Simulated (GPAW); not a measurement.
## SnBr2 (P-3m1): G0W0 with GPAW, start to end

Wanted: ground state, empty states, screening and self-energy for SnBr2 (P-3m1).

Calculated with GPAW 26.7.0; LDA and many-body steps on it, plane waves.

## 1. Set-up

Symmetry: P-3m1, No. 164, trigonal system. The conventional cell has a = 4.330 Å, b = 4.330 Å, c = 6.560 Å, α = 90.00°, β = 90.00°, γ = 120.00°. Nearest to Sn lie 6 Br at 3.01 Å. Nearest to Br lie 3 Sn at 3.01 Å. Farther neighbours and most contacts between anions are not listed.

The cell and positions are those that the Materials Project relaxed with its own functionals (PBE, PBE+U or r2SCAN), kept fixed.

## 2. Ground state

This step: GPAW 26.7.0; DFT, LDA, plane waves, PAW.

The ground-state density comes first.

run.py

```python
import json
import numpy as np
from gpaw.mpi import world
from ase import Atoms
from gpaw import GPAW, PW, FermiDirac

atoms = Atoms(['Sn', 'Br', 'Br'],
    cell=[[4.3298098377, 0.0000000000, 0.0000000000],
      [-2.1649049189, 3.7497253130, 0.0000000000],
      [0.0000000000, 0.0000000000, 6.5599054600]],
    scaled_positions=[[0.0000000000, 0.0000000000, 0.5000000000],
      [0.6666666667, 0.3333333333, 0.2449961700],
      [0.3333333333, 0.6666666667, 0.7550038300]],
    pbc=(True, True, True))
calc = GPAW(mode=PW(450),
    xc='LDA',
    kpts={'size': (6, 6, 4), 'gamma': True},
    occupations=FermiDirac(0.001),
    nbands=-7,
    convergence={'density': 1e-6, 'bands': -3},
    maxiter=100,
    txt='gs.txt')
atoms.calc = calc
res = {'energy': atoms.get_potential_energy()}
kpts = calc.get_ibz_k_points()
res['kpts'] = kpts
res['eigenvalues'] = [calc.get_eigenvalues(kpt=k) for k in range(len(kpts))]
res['n_electrons'] = calc.get_number_of_electrons()
calc.write('gs.gpw')

if world.rank == 0:
    with open('result.json', 'w') as f:
        json.dump(res, f, default=lambda x: x.tolist())
```

The run is started by

```console
$ mpirun -n 4 gpaw python run.py
```

Numbers of over 12 decimals in the logs are rounded to 6 here.

Output:

```text
__  _  _
 | _ |_)|_||  |
 |__||  | ||/\| - 26.7.0

Input parameters:
  mode=PW(ecut=450.000000),
  convergence={'density': 1e-06, 'bands': -3},
  kpts=MonkhorstPack(size=(6, 6, 4), gamma=True),
  maxiter=100,
  nbands=-7,
  occupations=Occupations(name='fermi-dirac', width=0.001, fixmagmom=False),
  xc=XC(name='LDA')
  [... matrices ...]
Diagonalizing LCAO Hamiltonian
Converting LCAO to pw mode

         Br

       Sn

             Br

Atoms  # Å, Bohr magnetons
|   | symbol |         x |        y |        z |    initial magnetic moments |
| 0 |     Sn |  0.000000 | 0.000000 | 3.279953 | ( 0.0000,  0.0000,  0.0000) |
| 1 |     Br |  2.164905 | 1.249908 | 1.607152 | ( 0.0000,  0.0000,  0.0000) |
| 2 |     Br | -0.000000 | 2.499817 | 4.952754 | ( 0.0000,  0.0000,  0.0000) |

Unit cell  # Å
| periodic |         x |        y |        z |  lengths |     angles |
|      yes |  4.329810 | 0.000000 | 0.000000 | 4.329810 |  90.000000 |
|      yes | -2.164905 | 3.749725 | 0.000000 | 4.329810 |  90.000000 |
|      yes |  0.000000 | 0.000000 | 6.559905 | 6.559905 | 120.000000 |

Number of symmetries: 12
Symmetry operations  # r_c * U_cc + t_c -> r_c
|    | kind |            matrix            |
|  0 |  σ   |  1, 1, 0,  0,-1, 0,  0, 0, 1 |
|  1 |  S6  |  1, 1, 0, -1, 0, 0,  0, 0,-1 |
|  2 |  E   |  1, 0, 0,  0, 1, 0,  0, 0, 1 |
|  3 |  C2  |  1, 0, 0, -1,-1, 0,  0, 0,-1 |
|  4 |  C2  |  0, 1, 0,  1, 0, 0,  0, 0,-1 |
|  5 |  C3  |  0, 1, 0, -1,-1, 0,  0, 0, 1 |
|  6 |  S6  |  0,-1, 0,  1, 1, 0,  0, 0,-1 |
|  7 |  σ   |  0,-1, 0, -1, 0, 0,  0, 0, 1 |
|  8 |  σ   | -1, 0, 0,  1, 1, 0,  0, 0, 1 |
|  9 |  i   | -1, 0, 0,  0,-1, 0,  0, 0,-1 |
| 10 |  C3  | -1,-1, 0,  1, 0, 0,  0, 0, 1 |
| 11 |  C2  | -1,-1, 0,  0, 1, 0,  0, 0,-1 |

BZ-sampling:
  Number of BZ points: 144
  Number of IBZ points: 24

  Monkhorst-Pack size: [6, 6, 4]
  Monkhorst-Pack shift: [0.083333, 0.083333, 0.125]

K-points  # in reciprocal-cell coordinates
|     |                                coordinates |     weight |
|   0 | (  0.00000000,   0.00000000,   0.00000000) | 0.00694444 |
|   1 | (  0.00000000,   0.00000000,   0.25000000) | 0.01388889 |
|   2 | (  0.00000000,   0.00000000,   0.50000000) | 0.00694444 |
|   3 | (  0.16666667,   0.00000000,  -0.25000000) | 0.04166667 |
|   4 | (  0.16666667,   0.00000000,   0.00000000) | 0.04166667 |
|   5 | (  0.16666667,   0.00000000,   0.25000000) | 0.04166667 |
|   6 | (  0.16666667,   0.00000000,   0.50000000) | 0.04166667 |
|   7 | (  0.33333333,  -0.16666667,   0.00000000) | 0.04166667 |
|   8 | (  0.33333333,  -0.16666667,   0.25000000) | 0.08333333 |
|   9 | (  0.33333333,  -0.16666667,   0.50000000) | 0.04166667 |
| ... |                                            |            |
|  23 | (  0.50000000,   0.50000000,   0.50000000) | 0.02083333 |

Plane wave coefficients: 2327
Cutoff: 450.000000 eV

Spin-components: 1 (collinear spins)
Bands:           21
Projectors:      16
Spin-degeneracy: 2
Datatype:        complex128

  Storage: CPU
  Wave functions: 18_716_544 bytes (4_679_136 per core)
  Projectors: 20_499_072 bytes (5_124_768 per core)
  [... matrices ...]
Parallelization:
  kpt:    4
  domain: 1
  band:   1

Density:
  Valence electrons: 28.0
  Components: 1
  Grid points: [24 24 35]
  Charge: 0.0  # |e|

Potential:
  Grid points: [24 24 35]

species:
  Sn:
    name:    Tin
    Z:       50.0
    valence: 14
    core:    36
    charge:  0.0  # [|e|]
    compensation charges:
      type: gauss
      rc: 0.38  # [Å]
      lmax: 2
    cutoffs:
      filter: 2.23  # [Å]
      core: 2.35  # [Å]
    projectors
    | kind |    occ | energy [eV] | rcut [Å] |
    |   5s |  2.000 |     -10.799 |    1.201 |
    |   5p |  2.000 |      -3.869 |    1.270 |
    |   4d | 10.000 |     -25.910 |    1.185 |
    |    s |        |      16.413 |    1.201 |
    |    p |        |      23.342 |    1.270 |
    |    d |        |       1.302 |    1.185 |

    Using partial waves for Sn as LCAO basis

  Br:
    name:    Bromine
    Z:       35.0
    valence: 7
    core:    28
    charge:  0.0  # [|e|]
    compensation charges:
      type: gauss
      rc: 0.35  # [Å]
      lmax: 2
    cutoffs:
      filter: 1.98  # [Å]
      core: 2.38  # [Å]
    projectors
    | kind |    occ | energy [eV] | rcut [Å] |
    |   4s |  2.000 |     -20.306 |    1.111 |
    |   4p |  5.000 |      -8.003 |    1.111 |
    |    s |        |       6.906 |    1.111 |
    |    p |        |      19.208 |    1.111 |
    |    d |        |       0.000 |    1.111 |

    Using partial waves for Br as LCAO basis

Reference energy: -309490.675588  # eV

eigensolver:
  PPCG
  Converge bands: -3
  niter=2

density mixing:
  MSR1-Mixer
  Pratt-step length: 0.05
  Maximum mixing coefficient: 0.75
  Old densities: 10
  SVD Regularization: 0.005
  Good broyden scale: 1.0
  Trust region scale: 1.0
  Backstep threshold: 4.0
  History deletion threshold: 6.0
  Fourier metric: weight=20.0, sigma=0.015

occupation numbers:
  Fermi-Dirac:
    width: 0.0010  # eV

poisson solver:
  ecut: 3600.000000  # eV

xc functional:
  name: None

Initialization done in: 0.850 s

convergence criteria:
- Maximum integral of absolute [dens]ity change: 1e-06 electrons / valence electron
- Maximum [total energy] change in last 3 cyles: 0.0005 eV / valence electron
- Maximum integral of absolute [eigenst]ate change: 4e-08 eV^2 / valence electron
maximum number of iterations: 100

SCF iterations
|iter     |     time |      energy | eigst |  dens |
|iter:   1|  |  -11.258236 | +1.14 |       |
|iter:   2|  |  -11.187195 | -0.18 | -1.32 |
|iter:   3|  |  -10.964344 | -1.51 | -1.38 |
|iter:   4|  |  -10.960215 | -3.41 | -1.91 |
|iter:   5|  |  -10.960056c| -4.56 | -2.33 |
|iter:   6|  |  -10.960053c| -5.92 | -3.29 |
|iter:   7|  |  -10.960053c| -7.04 | -3.82 |
|iter:   8|  |  -10.960053c| -7.59c| -4.32 |
|iter:   9|  |  -10.960053c| -8.10c| -4.85 |
|iter:  10|  |  -10.960053c| -9.05c| -5.78 |
|iter:  11|  |  -10.960053c| -9.59c| -6.42c|

Converged in 11 steps
SCF loop duration: 5.129 s (0.466 s/step)
Energy contributions relative to reference atoms: (reference = -309490.675588)
  [... matrices ...]
Energy contributions:
  Kinetic:          10.776444
  Coulomb:         -12.479739
  Zero:             -0.035022
  External:          0.000000
  Xc:               -9.221736
  Entropy:          -0.000000
  Spinorbit:         0.000000
  ----------------------------
  Free energy:     -10.960053
  Extrapolated:    -10.960053

dipole moment: (-7.410173, -12.834796, -0.000006)  # |e|*Ang

Fermi level: 2.382
Eigenvalues  # (at kpt = [0.000, 0.000, 0.000])
| band index |      eig [eV] | occ [0-2] |
|          0 |       -19.363 |     2.000 |
|        ... |               |           |
|          6 |       -12.636 |     2.000 |
|          7 |        -4.863 |     2.000 |
|          8 |        -0.421 |     2.000 |
|          9 |        -0.421 |     2.000 |
|         10 |        -0.379 |     2.000 |
|         11 |        -0.379 |     2.000 |
|         12 |        -0.017 |     2.000 |
|         13 |         0.110 |     2.000 |
|         14 |         3.317 |     0.000 |
|         15 |         4.772 |     0.000 |
|         16 |         4.772 |     0.000 |
|         17 |         7.847 |     0.000 |
|         18 |         9.433 |     0.000 |
|         19 |         9.778 |     0.000 |
|         20 |         9.778 |     0.000 |

Gap: 1.749 eV
Transition (v -> c):
  (s=0, k=16, n=13, [0.33, 0.33, 0.50]) -> (s=0, k=2, n=14, [0.00, 0.00, 0.50])
Direct/indirect transitions are different
Direct gap: 1.950 eV
Transition at: (s=0, k=2, n=13, [0.00, 0.00, 0.50])
# Writing to gs.gpw (mode='')
  [... matrices ...]
```

Wall time 7.5 s (4 MPI ranks of Arm Neoverse V2, shared host); peak memory 0.69 GiB; 30 s of CPU time.

Numbers from this step:

```yaml
total_energy: -10.96 eV
gap: 1.749 eV
k_of_the_valence_top: 0.3333, 0.3333, 0.5
k_of_the_conduction_bottom: 0, 0, 0.5
least_direct_gap: 1.950 eV
```

The gap is indirect, with the least direct gap 0.20 eV higher.

## 3. Empty states on the mesh, 3×3×2 mesh, 136 bands

The sums over transitions need many empty states on a uniform mesh; this step solves for them.

run.py

```python
import json
import numpy as np
from gpaw.mpi import world
from gpaw import GPAW

calc = GPAW('gs.gpw').fixed_density(kpts={'size': (3, 3, 2), 'gamma': True},
    nbands=158,
    convergence={'bands': 136},
    txt='nscf.txt')
calc.write('full.gpw', mode='all')
res = {}
kpts = calc.get_ibz_k_points()
res['kpts'] = kpts
res['eigenvalues'] = [calc.get_eigenvalues(kpt=k) for k in range(len(kpts))]
res['n_electrons'] = calc.get_number_of_electrons()

if world.rank == 0:
    with open('result.json', 'w') as f:
        json.dump(res, f, default=lambda x: x.tolist())
```

The run is started by

```console
$ mpirun -n 4 gpaw python run.py
```

Output:

```text
Diagonalizing LCAO Hamiltonian
Converting LCAO to pw mode
convergence criteria:
- Maximum integral of absolute [eigenst]ate change: 4e-08 eV^2 / valence electron
maximum number of iterations: 100

SCF iterations
|iter     |     time |      energy | eigst |  dens |
|iter:   1|  |             | +4.13 |       |
|iter:   2|  |             | +2.93 |       |
|iter:   3|  |             | +1.84 |       |
[...]
|iter:  14|  |             | -6.62 |       |
|iter:  15|  |             | -7.13 |       |
|iter:  16|  |             | -7.45c|       |
SCF steps: 16
  __  _  _
 | _ |_)|_||  |
 |__||  | ||/\| - 26.7.0

Input parameters:
  mode=PW(ecut=450.000000),
  convergence={'bands': 136},
  gpts=array([24, 24, 35]),
  kpts=MonkhorstPack(size=(3, 3, 2), gamma=True),
  maxiter=100,
  nbands=158,
  occupations=Occupations(name='fermi-dirac', width=0.001, fixmagmom=False),
  parallel={},
  xc=XC(name='LDA')
# Writing to full.gpw (mode='all')
  [... matrices ...]

timing:  # [seconds]
  Total: 0.046  # ━━━━━━━━━━━━━━━━━━━━━━━━━━━━━━━━━━━━━━━━━━━━━━━━━━━━━━━━━━━
```

Wall time 20 s (4 MPI ranks); peak memory 0.73 GiB; 80 s of CPU time.

This step gave:

- gap: 1.749 eV
- k of the valence top: 0.3333, 0.3333, 0.5
- k of the conduction bottom: 0, 0, 0.5
- least direct gap: 1.950 eV
- k points computed: 6
- lowest point of the top converged band, above the valence top: 59.6489 eV

On this mesh the gap is 1.749 eV.

## 4. Screening and self-energy, 3×3×2 mesh, 126 bands, screening to 65 eV

G0W0 replaces the xc potential by the self-energy, built once from these orbitals. Only a window of levels is corrected, while the sums run over the empty bands that the input names.

This step: G0W0 on LDA, plane waves, PAW.

run.py

```python
import json
import numpy as np
from gpaw.mpi import world
from gpaw.response.g0w0 import G0W0

gw = G0W0('full.gpw',
    filename='gw',
    kpts=[0, 1, 5],
    bands=(12, 16),
    ecut=65,
    nbands=126,
    integrate_gamma='WS',
    ppa=True)
gw.calculate()
res = {mode: {k: v for k, v in r.items() if k != 'sigma_eskwn'}
       for mode, r in gw.all_results.items()}

if world.rank == 0:
    with open('result.json', 'w') as f:
        json.dump(res, f, default=lambda x: x.tolist())
```

The run is started by

```console
$ mpirun -n 4 gpaw python run.py
```

Output:

```text
Using integrator: PointIntegrator
FrequencyGridDescriptor(from 0.000+0.000j to 0.000+27.211j eV, 2 points)
Nonperiodic BCs:  [False False False]
Using integrator: PointIntegrator
FrequencyGridDescriptor(from 0.000+0.000j to 0.000+27.211j eV, 2 points)
Nonperiodic BCs:  [False False False]
  ___  _ _ _
 |   || | | |
 | | || | | |
 |__ ||_____|
 |___|

BZ k-points: Symmetries present (total): 12

  [... matrices ...]
18 k-points: 3 x 3 x 2 Monkhorst-Pack grid + [0.000000,0.000000,1/4]
6 k-points in the irreducible part of the Brillouin zone
       k-points in crystal coordinates                weights
   0:     0.00000000    0.00000000    0.00000000          1/18
   1:     0.00000000    0.00000000    0.50000000          1/18
   2:     0.33333333    0.00000000    0.00000000          6/18
   3:     0.33333333    0.00000000    0.50000000          6/18
   4:     0.33333333    0.33333333    0.00000000          2/18
   5:     0.33333333    0.33333333    0.50000000          2/18

Distributing spins, k-points and bands (1 x 3 x 4) over 4 processes
Number of blocks: 1

Quasi particle states:
k-points (IBZ indices): [0, 1, 5]
Band range: (12, 16)
  [... matrices ...]
Computational parameters:
Plane wave cut-off: 65 eV
Number of bands: 126
Coulomb cutoff: None
Broadening: 0.1 eV

fxc modes: GW
Kernel: RPA
Using Godby-Needs plasmon-pole approximation:
  Fitting energy: i*E0, E0 = 1.000 Hartree
Summing all q:

Calculating screened Coulomb potential
No Coulomb truncation
FrequencyGridDescriptor(from 0.000+0.000j to 0.000+27.211j eV, 2 points)
Removing empty qpoint cache files...

Calculating chi0 body with:
    Ground state adapter containing:
    Number of spins: 1
    Number of kpoints: 18
    Number of irreducible kpoints: 6
    Number of completely occupied states: 14
    Number of partially occupied states: 14
    Occupied states memory: 4.306640625 M / cpu

    Linear response parametrization:
    q_c: [0.0, 0.0, 0.0]
    Number of frequency points: 2
    Planewave cutoff: 65.0
    Number of bands: 126
    Number of planewaves: 123
    Broadening (eta): 1e-06
    comm.size: 4
    kncomm.size: 4
    blockcomm.size: 1

    Memory estimate of potentially large arrays:
        chi0_wGG: 0.461700 M / cpu
Integrating chi0 body.

Symmetries of q_c:
    Direct symmetries (Uq -> q): 12
    Indirect symmetries (TUq -> q): 0
In total 12 allowed symmetries.

  [... matrices ...]
6 groups of equivalent kpoints. 66.666667% reduction.

Integral kind: response function
Integrating chi0 head and wings.

Symmetries of q_c:
    Direct symmetries (Uq -> q): 12
    Indirect symmetries (TUq -> q): 0
In total 12 allowed symmetries.

  [... matrices ...]
6 groups of equivalent kpoints. 66.666667% reduction.

Integral kind: response function wings

Calculating chi0 body with:
    Ground state adapter containing:
    Number of spins: 1
    Number of kpoints: 18
    Number of irreducible kpoints: 6
    Number of completely occupied states: 14
    Number of partially occupied states: 14
    Occupied states memory: 4.306640625 M / cpu

[... the further q-points ...]

Results:
f:      Occupation numbers
eps:     KS-eigenvalues [eV]
vxc:     KS vxc [eV]
exx:     Exact exchange [eV]
sigma:   Self-energies [eV]
dsigma:  Self-energy derivatives
Z:       Renormalization factors
qp:      QP-energies [eV]

k-point 0 (0): (0.000, 0.000, 0.000)                GW
band       f     eps     vxc     exx   sigma  dsigma       Z      qp
                                                                   GW
  12   1.000  -0.017 -16.188 -19.391   2.654  -0.289   0.776  -0.443
  13   1.000   0.110 -14.880 -16.951   1.691  -0.263   0.792  -0.191
  14   0.000   3.317 -11.412  -7.128  -3.216  -0.232   0.812   4.184
  15   0.000   4.772 -12.944  -8.316  -3.333  -0.245   0.804   5.812

k-point 1 (1): (0.000, 0.000, 0.500)                GW
band       f     eps     vxc     exx   sigma  dsigma       Z      qp
                                                                   GW
  12   1.000  -0.270 -16.076 -19.426   2.688  -0.287   0.777  -0.784
  13   1.000   1.086 -16.608 -18.466   1.656  -0.264   0.791   0.926
  14   0.000   3.036 -11.157  -6.921  -3.204  -0.227   0.815   3.877
  15   0.000   4.646 -12.684  -8.118  -3.305  -0.242   0.805   5.663

k-point 2 (5): (0.333, 0.333, 0.500)                GW
band       f     eps     vxc     exx   sigma  dsigma       Z      qp
                                                                   GW
  12   1.000  -0.168 -16.084 -19.384   2.667  -0.288   0.777  -0.659
  13   1.000   1.287 -16.915 -18.857   1.736  -0.262   0.792   1.124
  14   0.000   4.705 -12.919  -8.486  -3.195  -0.240   0.806   5.703
  15   0.000   4.705 -12.919  -8.486  -3.195  -0.240   0.806   5.703
```

The job ended after 18 s (4 MPI ranks; peak memory 1.2 GiB; 70 s of CPU time).

This step gave:

```
G0W0 gap on the points computed              : 2.753 eV
least direct G0W0 gap on the computed points : 2.951 eV
Z at the valence top                         : 0.7921
Z at the conduction bottom                   : 0.8153
starting gap on the mesh                     : 1.749 eV
k of the valence top                         : 0.3333, 0.3333, 0.5
k of the conduction bottom                   : 0, 0, 0.5
```

The gap on the mesh goes from 1.75 eV to 2.75 eV, a correction of +1.00 eV.

Limits: finite bands, cutoff and mesh; no spin-orbit coupling; coarse k mesh. v1 is the top filled band, c1 the lowest empty one. The levels before and after the correction (eV, zero at the valence-band top of each column):

```csv
,conduction bottom,valence top
Kohn-Sham,1.75,0.00
G0W0,2.75,0.00
```

```csv
,level,energy (eV)
Kohn-Sham,(0 0 0.5) v2,-1.557
Kohn-Sham,(0 0 0.5) v1,-0.202
Kohn-Sham,(0 0 0.5) c1,1.749
Kohn-Sham,(0 0 0.5) c2,3.359
Kohn-Sham,(0.333 0.333 0.5) v2,-1.455
Kohn-Sham,(0.333 0.333 0.5) v1,0.000
Kohn-Sham,(0.333 0.333 0.5) c1-c2,3.417
G0W0,(0 0 0.5) v2,-1.908
G0W0,(0 0 0.5) v1,-0.198
G0W0,(0 0 0.5) c1,2.753
G0W0,(0 0 0.5) c2,4.538
G0W0,(0.333 0.333 0.5) v2,-1.783
G0W0,(0.333 0.333 0.5) v1,0.000
G0W0,(0.333 0.333 0.5) c1-c2,4.578
```

## 5. Where the time went

Times are wall times on 4 MPI ranks of Arm Neoverse V2, shared host, good to a factor of about two.

```csv
step,time,share,memory (GiB)
ground state,7.5 s,17 %,0.69
empty states on the mesh,20 s,44 %,0.73
screening and self-energy,18 s,39 %,1.2
```

## 6. Outcome

| Item | Value |
| --- | --- |
| LDA gap | 1.75 eV, indirect |
| G0W0 gap on the mesh | 2.75 eV |
| GW settings | 3×3×2 mesh, 126 bands, screening to 65 eV, Godby-Needs plasmon pole |
| known limits | not at the basis limit; no spin-orbit coupling; coarse k mesh |

What this shows: G0W0 moves the gap on the mesh from 1.75 eV to 2.75 eV (+1.00 eV), with Z of 0.79 and 0.82 at the edges. Only 3 of the mesh's irreducible points were corrected, so a valley elsewhere could overtake. Bands and cutoff are finite, so the gap is not at the basis limit. The miss can reach some tenths of an eV and take either sign; the mesh is an error of its own. These stock PAW sets were not made for GW; the filled d or f shell of Br lies in the frozen core, which bears on start and correction. In the G0W0 run levels were corrected at 3 k points alone, so a gap called «on the mesh» is the least over those, and an edge elsewhere would be missed. The 3×3×2 mesh is coarse for this cell, which bears on the long-range parts of exchange and screening. The many-body steps are scalar-relativistic: spin-orbit coupling is not in them.

[Paths, hosts, dates, memory and timing lines, banners, echoed tables and standing remarks are left out of the program output.]

[Logs are printed without paths, hosts, clocks, repeated set-up lines and the standing remarks that a program may print on its own settings, such as how far it seeks lower states.]

[Runs of the session that timed out or met a known fault of the program may be left out.]

[Hosts, paths, dates, database ids (printed as entryN), source tags and the programs' standing remarks are cut or masked in the printed files.]
